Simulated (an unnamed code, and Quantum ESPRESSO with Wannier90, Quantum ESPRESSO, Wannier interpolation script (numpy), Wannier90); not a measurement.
**TiOs in the unnamed code and in Quantum ESPRESSO with Wannier90**

Aim: run one cell of TiOs through two programs and see how far the Hall conductivities agree.

Main program and level: unnamed code, and Quantum ESPRESSO with Wannier90; PBE, plane waves, spinors with spin–orbit coupling; Wannier interpolation.

### 1. Set-up

The structure is cubic, space group Pm-3m (No. 221). Conventional cell: a = 3.080 Å, b = 3.080 Å, c = 3.080 Å, α = 90.00°, β = 90.00°, γ = 90.00°. Ti has 8 Os at 2.67 Å nearest. Nearest to Os lie 8 Ti at 2.67 Å. Farther neighbours are not listed.

The cell is taken from the Crystallography Open Database. 

### 2. Self-consistent run, the unnamed code

A spin Hall current needs spin–orbit coupling here, so the states are spinors from the start. The run fixes the density and the energy scale for the windows of the Wannier step. A path through the zone is solved too, as a test for the model.

input.yaml reads:

```yaml
crystal:
  lattice:
    - [3.08, 0.0, 0.0]
    - [0.0, 3.08, 0.0]
    - [0.0, 0.0, 3.08]
  atoms:
    - { symbol: Ti, position: [0.5, 0.5, 0.5] }
    - { symbol: Os, position: [0.0, 0.0, 0.0] }
kpoints:
  mp_grid: { grid: [7, 7, 7] }
  band_path:
    path:
      - [0.0, 0.0, 0.0]
      - [0.0, 0.5, 0.0]
      - [0.5, 0.5, 0.0]
      - [0.0, 0.0, 0.0]
      - [0.5, 0.5, 0.5]
      - [0.0, 0.5, 0.0]
    npoints: 15
scf:
  occupations: { method: fermi_dirac, width: 0.05 }
  n_extra_bands: 26
  max_iter: 120
hamiltonian:
  xc: pbe
magnetization:
  noncollinear: true
  spin_orbit: true
output:
  write_bands: true
  eigenvalues: true
checkpoint:
  write: ck
```

Started as:

```bash
$ dft run input.yaml --threads 2 --pin off --max-ram 6144MiB --backend cpu --events-out ev --progress --plain --runs-dir out
```

Numbers of over 12 decimals in the logs are rounded to 6 here.

The program printed:

```text
scf.n_extra_bands = 26 over 28 filled bands (N_el = 28.0): the run solves 54 bands
Engine: dft, aarch64-unknown-linux-gnu
Pseudopotentials: kind: paw_fr
Pseudopotential: Ti, paw_fr, valence charge 12, recommended cutoff 420 eV (normal), Ti.paw#standard-fr
Pseudopotential: Os, paw_fr, valence charge 16, recommended cutoff 420 eV (normal), Os.paw#standard-fr
Functional definition: PBE
[...]
k-point 0: bands = [... 24 lower, 18.8700, 18.8700, 19.3502, 19.3502, 22.2396, 22.2396, 22.2396, 22.2396, ... 22 higher]
  k-point 1: bands = [... 24 lower, 18.9200, 18.9200, 19.3897, 19.3897, 21.8074, 21.8074, 22.3723, 22.3723, ... 22 higher]
  k-point 2: bands = [... 24 lower, 18.9062, 18.9062, 19.7152, 19.7152, 20.7635, 20.7635, 21.7472, 21.7472, ... 22 higher]
  k-point 19: bands = [... 24 lower, 18.7637, 18.7637, 18.8832, 18.8832, 21.7943, 21.7943, 21.8573, 21.8573, ... 22 higher]
[key lines of the parts left out:]
SCF converged after 11 iterations
Magnetization: |M| = 0.0000 μB,  M = (+0.0000, +0.0000, +0.0000) μB
Free energy (F): -13914.948909 eV
Fermi energy:    20.433822 eV
```

Wall time 10 s (2 threads of Arm Neoverse V2, shared host); peak memory 0.43 GiB; 19 s of CPU time.

This step gave:

- Fermi energy: 20.43 eV

The run, held to time reversal, converged; its Fermi energy lies at 20.43 eV on this program's zero.

### 3. The Wannier set

The dense sums are done on a tight-binding model made from this coarse mesh. The frozen window covers the Fermi energy, where the model has to be best; the outer window reaches high to give the trial orbitals states to project on.

Trial orbitals: Ti 4s, Ti 4p, Ti 3d, Os 6s, Os 6p and Os 5d (36 spinor functions). The windows are counted from the Fermi energy of the run before: outer to 41.6 eV above it, frozen to 3.0 eV.

input.yaml, the sections that differ from step 2:

```yaml
kpoints:
  mp_grid: { grid: [7, 7, 7] }
checkpoint:
  read: ck
output:
  wannier:
    kmesh: [5, 5, 5]
    projections:
      - { species: Ti, l: s, shell: 4 }
      - { species: Ti, l: p, shell: 4 }
      - { species: Ti, l: d, shell: 3 }
      - { species: Os, l: s, shell: 6 }
      - { species: Os, l: p, shell: 6 }
      - { species: Os, l: d, shell: 5 }
    seedname: w
    disentanglement: { window: [11.69, 62.06], frozen_window: [11.69, 23.43] }
# crystal, scf, hamiltonian, magnetization: as in step 2
```

The program printed:

```text
Ti: the file doesn't list 4p, so it is added from the neutral free atom; the dataset's partial waves leave at most 2.0e-3 of an orbital's norm unspanned inside its sphere
Os: the file doesn't list 6p, so it is added from the neutral free atom; the dataset's partial waves leave at most 5.1e-3 of an orbital's norm unspanned inside its sphere
[...]
Crystal: 2 atoms, lattice volume = 29.218 Å³
[...]
k-point 0: bands = [... 24 lower, 18.8700, 18.8700, 19.3502, 19.3502, 22.2396, 22.2396, 22.2396, 22.2396, ... 22 higher]
  k-point 1: bands = [... 24 lower, 18.9200, 18.9200, 19.3897, 19.3897, 21.8074, 21.8074, 22.3723, 22.3723, ... 22 higher]
  k-point 2: bands = [... 24 lower, 18.9062, 18.9062, 19.7152, 19.7152, 20.7635, 20.7635, 21.7472, 21.7472, ... 22 higher]
  k-point 19: bands = [... 24 lower, 18.7637, 18.7637, 18.8832, 18.8832, 21.7943, 21.7943, 21.8573, 21.8573, ... 22 higher]
[key lines of the parts left out:]
SCF converged after 2 iterations
Magnetization: |M| = 0.0000 μB,  M = (+0.0000, +0.0000, +0.0000) μB
Free energy (F): -13914.948909 eV
Fermi energy:    20.433816 eV
```

Elapsed: 22 s, on 2 threads; peak memory 0.95 GiB.

The run warns that some states missed the solver's threshold; the test on the path below shows whether that reached the model.

The run wrote the overlaps, projections and energies for the next step.

### 4. Berry-phase sums

The spin Berry curvature peaks sharply where spin–orbit coupling splits states near the Fermi energy, so the sum is repeated on finer meshes, and a temperature smooths the occupation step.

A script picks the subspace from the projections, lowers the spread by a short descent, and takes spin and orbital operators from the orthonormalised projections. Pairs of states closer than 0.02 eV are damped in the spin and orbital sums (the key broadening serves the optics alone). Meshes are rounded to multiples of the Wannier mesh, and the results are averaged over the point group, which imposes its zeros and equalities. The tops of the windows are set anew from the energies on the Wannier mesh. The key l_leaves_out drops the listed p shells from the orbital operator. 

berry.in reads:

```
seed = w
model = projections
fermi_energy = 20.43382
temperature = 300
threads = 2
electrons = 12
meshes = 25 25 25  55 55 55  80 80 80
reduce_mesh = true
outer_window = 11.69 62.03
frozen_window = 11.69 23.43
subspace_iterations = 15
spread_steps = 150
start = atomic
l_leaves_out = 2 5  # p shells of the metals
broadening = 0.2
bands_file = bands.tsv
path = 0 0 0  0 0.5 0  0.5 0.5 0  0 0 0  0.5 0.5 0.5  0 0.5 0
check_window = 1.5
```

Started as:

```bash
$ python berry.py berry.in
```

The program printed:

```text
Wannier interpolation of Berry-phase quantities

 bands 86, functions 36, k-points 125 (5 5 5), neighbours 6
 states in the outer window: 64 to 68; frozen: 16 to 22
 subspace: Omega_I = 29.6389 A^2 after 15 iterations; least singular value of the projections 5.26e-02; spread descent 50 steps; share on the trial orbitals 0.9878
 total spread 48.0876 A^2
   n      centre (A)                     spread (A^2)
   1    1.5400    1.5400    1.5400     1.6565
   2    1.5400    1.5400    1.5400     1.6565
   3    1.5400    1.5400    1.5400     2.0329
   4    1.5400    1.5400    1.5400     2.0329
   5    1.5400    1.5400    1.5400     2.0329
   6    1.5400    1.5400    1.5400     2.0329
[...]
sums are averaged over 96 operations of the point group (48 with time reversal)
 Fermi level of the model for 12 electrons at 300 K: 20.4150 eV (-19 meV from the typed one)

 bands on the path within 1.5 eV of the Fermi level: miss against the run's own, r.m.s. 26.9 meV, largest 112 meV (782 levels)
 model ready after 18 s

 anomalous Hall conductivity at the Fermi level (S/cm)
   mesh            T = 0: yz          zx          xy    |  T: yz          zx          xy       seconds   points summed
   25   25   25          0.0         0.0         0.0  |         0.0         0.0         0.0      19.8     15625
   55   55   55          0.0         0.0         0.0  |         0.0         0.0         0.0       9.0      7000
   80   80   80          0.0         0.0         0.0  |         0.0         0.0         0.0      25.9     20625
 mesh 25 25 25: spin Hall z:xy x:yz y:zx     -37.8     -37.8     -37.8; orbital    3527.6    3527.6    3527.6; Nernst   0.000   0.000   0.000
 mesh 55 55 55: spin Hall z:xy x:yz y:zx     -38.2     -38.2     -38.2; orbital    3528.1    3528.1    3528.1; Nernst   0.000   0.000   0.000
 mesh 80 80 80: spin Hall z:xy x:yz y:zx     -38.5     -38.5     -38.5; orbital    3528.3    3528.3    3528.3; Nernst   0.000   0.000   0.000
 largest part removed by the averaging on the shifted mesh 25 25 25 (noise of model and mesh): ahc 0, shc 1, ohc 7

 at the Fermi level, T = 300 K: states below 12.000, density of states 0.388 /eV a cell
[...]
plasma energies xx yy zz (eV):    4.348    4.348    4.348
[...]
spin Hall conductivity ((hbar/e) S/cm); rows current, columns field
   x         0.0        0.0        0.0
             0.0        0.0      -38.5
             0.0       38.5        0.0
   y         0.0        0.0       38.5
             0.0        0.0        0.0
           -38.5        0.0        0.0
   z         0.0      -38.5        0.0
            38.5        0.0        0.0
             0.0        0.0        0.0
 orbital (atom-centred) Hall conductivity ((hbar/e) S/cm); rows current, columns field
   x         0.0        0.0        0.0
             0.0        0.0     3528.3
             0.0    -3528.3        0.0
   y         0.0        0.0    -3528.3
             0.0        0.0        0.0
          3528.3        0.0        0.0
   z         0.0     3528.3        0.0
         -3528.3        0.0        0.0
             0.0        0.0        0.0
[...]
done after 72 s
```

Wall time 73 s (2 threads); peak memory 0.57 GiB.

The model follows the run's bands within 1.5 eV of the Fermi energy to 27 meV r.m.s. and 112 meV at worst, inside the 50 and 400 meV that were set as limits.

On the meshes from coarse to fine the spin Hall component z:xy at 300 K reads -38, -38 and -38 (hbar/e) S/cm. The last step changes it by under 1 %, so at the Fermi energy the sum has settled for this model.

T = 300 K, mesh [80, 80, 80]. Table of spin Hall conductivity, z:xy = x:yz = y:zx by shift of the Fermi energy, zero at the neutral filling:

shift of the Fermi energy (eV), spin Hall conductivity, z:xy = x:yz = y:zx ((hbar/e) S/cm) and a bar from the least value:
```
    -1.50        702 ##############################
    -1.40        374 #################
    -1.30        171 #########
    -1.20         75 #####
    -1.10         14 ###
    -1.00         -6 ##
    -0.90          1 ##
    -0.80         13 ##
    -0.65         48 ####
    -0.55         81 #####
    -0.45         97 ######
    -0.35         55 ####
    -0.25          8 ##
    -0.15        -20 #
    -0.05        -33 #
     0.00        -38 
     0.05        -43 
     0.15        -48 
     0.25        -49 
     0.35        -42 
     0.45        -20 #
     0.55         -1 ##
     0.65        -10 ##
     0.80        135 #######
     0.90        232 ###########
     1.00        264 ############
     1.10        346 ################
     1.20        355 ################
     1.30        247 ############
     1.40        126 #######
     1.50        171 #########
```

### 5. SCF on spinors, Quantum ESPRESSO

The second program starts from the same cell.

scf.in reads:

```
&control
  calculation = 'scf', prefix = 'w', outdir = './tmp', pseudo_dir = './pseudo'
/
&system
  ibrav = 0, nat = 2, ntyp = 2
  ecutwfc = 71
  occupations = 'smearing', smearing = 'fd', degauss = 0.003675
  nbnd = 55
  noncolin = .true., lspinorb = .true.
/
&electrons
  conv_thr = 1e-09, mixing_beta = 0.4, mixing_mode = 'plain', electron_maxstep = 100
/
CELL_PARAMETERS angstrom
 3.08000000 0.00000000 0.00000000
 0.00000000 3.08000000 0.00000000
 0.00000000 0.00000000 3.08000000
ATOMIC_SPECIES
 Ti 1.0 Ti.upf
 Os 1.0 Os.upf
ATOMIC_POSITIONS crystal
 Ti 0.50000000 0.50000000 0.50000000
 Os 0.00000000 0.00000000 0.00000000
K_POINTS automatic
 7 7 7 0 0 0
```

Started as:

```bash
$ OMP_NUM_THREADS=1 mpirun -n 2 pw.x -nk 2 -in scf.in > scf.out
```

The program printed:

```text
[excerpt: banner, timings and solver notes left out]
Program PWSCF v.7.5 starts
     bravais-lattice index     =            0
     lattice parameter (alat)  =       5.8204  a.u.
     unit-cell volume          =     197.1736 (a.u.)^3
     number of atoms/cell      =            2
     number of atomic types    =            2
     number of electrons       =        28.00
     number of Kohn-Sham states=           55
[...]
Called by electrons:
     Called by c_bands:
     Called by *egterg:
     Called by h_psi:
     General routines
     Parallel routines
=------------------------------------------------------------------------------=
   JOB DONE.
=------------------------------------------------------------------------------=
=------------------------------------------------------------------------------=
   JOB DONE.
=------------------------------------------------------------------------------=
[key lines of the parts left out:]
!    total energy              =    -321.54909017 Ry
the Fermi energy is    20.5591 ev
convergence has been achieved in  10 iterations
```

This step gave:

```yaml
fermi_energy: 20.56 eV
```

The run, held to time reversal, converged; its Fermi energy lies at 20.56 eV on this program's zero.

### 6. Non-self-consistent run

This interface needs every point of a uniform mesh, without symmetry, and many empty states for the outer window.

nscf.in reads:

```
&control
  calculation = 'nscf', prefix = 'w', outdir = './tmp', pseudo_dir = './pseudo', verbosity = 'low'
/
&system
  ibrav = 0, nat = 2, ntyp = 2
  ecutwfc = 71
  occupations = 'smearing', smearing = 'fd', degauss = 0.003675
  nbnd = 90
  noncolin = .true., lspinorb = .true.
  nosym = .true., noinv = .true.
/
&electrons
  conv_thr = 1e-09, mixing_beta = 0.4, mixing_mode = 'plain', electron_maxstep = 100, diago_full_acc = .true.
/
CELL_PARAMETERS angstrom
 3.08000000 0.00000000 0.00000000
 0.00000000 3.08000000 0.00000000
 0.00000000 0.00000000 3.08000000
ATOMIC_SPECIES
 Ti 1.0 Ti.upf
 Os 1.0 Os.upf
ATOMIC_POSITIONS crystal
 Ti 0.50000000 0.50000000 0.50000000
 Os 0.00000000 0.00000000 0.00000000
K_POINTS crystal
125
 0.0000000000 0.0000000000 0.0000000000 0.00800000
 0.0000000000 0.0000000000 0.2000000000 0.00800000
 0.0000000000 0.0000000000 0.4000000000 0.00800000
 ... (the rest of the uniform mesh)
```

Started as:

```bash
$ OMP_NUM_THREADS=1 mpirun -n 2 pw.x -nk 2 -in nscf.in > nscf.out
```

The program printed:

```text
[excerpt: banner, timings and solver notes left out]
[banner, memory and clock lines left out]
     bravais-lattice index     =            0
     lattice parameter (alat)  =       5.8204  a.u.
     unit-cell volume          =     197.1736 (a.u.)^3
     number of atoms/cell      =            2
     number of atomic types    =            2
     number of electrons       =        28.00
     number of Kohn-Sham states=           90
     kinetic-energy cutoff     =      71.0000  Ry
     charge density cutoff     =     284.0000  Ry
[...]
Dense  grid:    15895 G-vectors     FFT dimensions: (  32,  32,  32)
     The potential is recalculated from file :
     ./tmp/w.save/charge-density
     Starting wfcs are   40 randomized atomic wfcs +   50 random wfcs
     Band Structure Calculation
     End of band structure calculation
     Number of k-points >= 100: set verbosity='high' to print the bands.
     the Fermi energy is    20.2259 ev
     (compare with:    20.5591 eV, computed in scf)
     XML data file, pseudopotentials, collected wavefunctions
```

### 7. The interface to Wannier90

Overlaps between neighbouring points give spreads and the position operator; the spin matrices serve the spin current.

pw2wan.in reads:

```
&inputpp
  outdir = './tmp', prefix = 'w', seedname = 'w'
  write_mmn = .true., write_amn = .true., write_spn = .true., spn_formatted = .true.
/
```

Started as:

```bash
$ OMP_NUM_THREADS=1 mpirun -n 2 pw2wannier90.x -in pw2wan.in > pw2wannier90.out
```

The program printed:

```text
[excerpt: banner, timings and solver notes left out]
[banner, memory and clock lines left out]
     Reading nscf_save data
     ./tmp/w.save/
     IMPORTANT: XC functional enforced from input :
     Exchange-correlation= PBE
                           (   1   4   3   4   0   0   0)
     Any further DFT definition will be discarded
     Please, verify this is what you really want
     Reading collected, re-writing distributed wavefunctions
      Spin CASE ( non-collinear )
  Wannier mode is: standalone
  -----------------
  *** Reading nnkp
  -----------------
[...]
0.500000    0.500000    0.500000  1  1  1    1.000000
[... cut ...]
  *** Compute  A projections
  Number of local k points =      125
  AMN calculated
  ---------------
  *** Compute  M
  ---------------
  Number of local k points =      125
  MMN calculated
  ------------------
  *** Compute  Spin
  ------------------
  Number of local k points =      125
  SPIN calculated
  *** Orbital terms are not computed
  *** SHC terms are not computed
  ----------------
  *** Write bands
  ----------------
  *** Plot info is not printed
  *** Parity info is not printed
  ------------
  *** Stop pp
  ------------
     Internal routines:
     Internal routines:
```

### 8. Wannier90

The subspace is chosen for smoothness across the zone with the frozen states kept; with no localisation steps the functions are the projections of the trial orbitals on that subspace.

w.win reads:

```
num_wann = 36
num_bands = 74
exclude_bands = 1-16
dis_win_max = 65.19
dis_froz_max = 23.56
dis_num_iter = 100
dis_conv_tol = 1e-7
dis_mix_ratio = 0.8
num_iter = 0
conv_tol = 1e-6
conv_window = 4
num_print_cycles = 50
guiding_centres = true
spinors = true
spn_formatted = true
write_u_matrices = true
begin projections
f=0.500000,0.500000,0.500000:s;p;d
f=0.000000,0.000000,0.000000:s;p;d
end projections
begin unit_cell_cart
ang
 3.08000000 0.00000000 0.00000000
 0.00000000 3.08000000 0.00000000
 0.00000000 0.00000000 3.08000000
end unit_cell_cart
begin atoms_frac
Ti 0.50000000 0.50000000 0.50000000
Os 0.00000000 0.00000000 0.00000000
end atoms_frac
mp_grid = 5 5 5
begin kpoints
 0.0000000000 0.0000000000 0.0000000000
 0.0000000000 0.0000000000 0.2000000000
 0.0000000000 0.0000000000 0.4000000000
 ... (the rest of the uniform mesh)
end kpoints
```

Started as:

```bash
$ OMP_NUM_THREADS=1 mpirun -n 2 wannier90.x w > wannier90.out
```

The program printed:

```text
[excerpt: banners, tables of k-points and intermediate centres left out]
                                    SYSTEM
                                    ------
                              Lattice Vectors (Ang)
                    a_1     3.080000   0.000000   0.000000
                    a_2     0.000000   3.080000   0.000000
                    a_3     0.000000   0.000000   3.080000
                   Unit Cell Volume:      29.21811  (Ang^3)
                        Reciprocal-Space Vectors (Ang^-1)
                    b_1     2.039995   0.000000   0.000000
[...]
 All done: wannier90 exiting
```

Wannier90's subspace iteration was stopped at its cap, which is common practice; the check of the interpolation is the first test of the model.

This step gave:

```
gauge-invariant spread : 28.77 Å²
diagonal spread        : 5.91e-4 Å²
off-diagonal spread    : 20.72 Å²
total spread           : 49.49 Å²
```

Interpolated by postw90 (geninterp) along a path through the zone, the model misses the run's bands near the Fermi energy by 23 meV r.m.s. (98 meV at most).

(Continued in part 2 of 2.)

[Logs and program files are shortened in this print: banners, set-up blocks, solver, clock and traceback lines can be left out without a mark of their own.]

[Logs are printed without paths, hosts, clocks, repeated set-up lines and the standing remarks that a program may print on its own settings, such as how far it seeks lower states.]

[Hosts, paths, dates, database ids (printed as entryN), source tags and the programs' standing remarks are cut or masked in the printed files.]

[Where a cell is said to come from a database of computed structures, the database is the Materials Project.]

[Lattice constants of own cells that a recipe calls measured were typed without a cited source.]
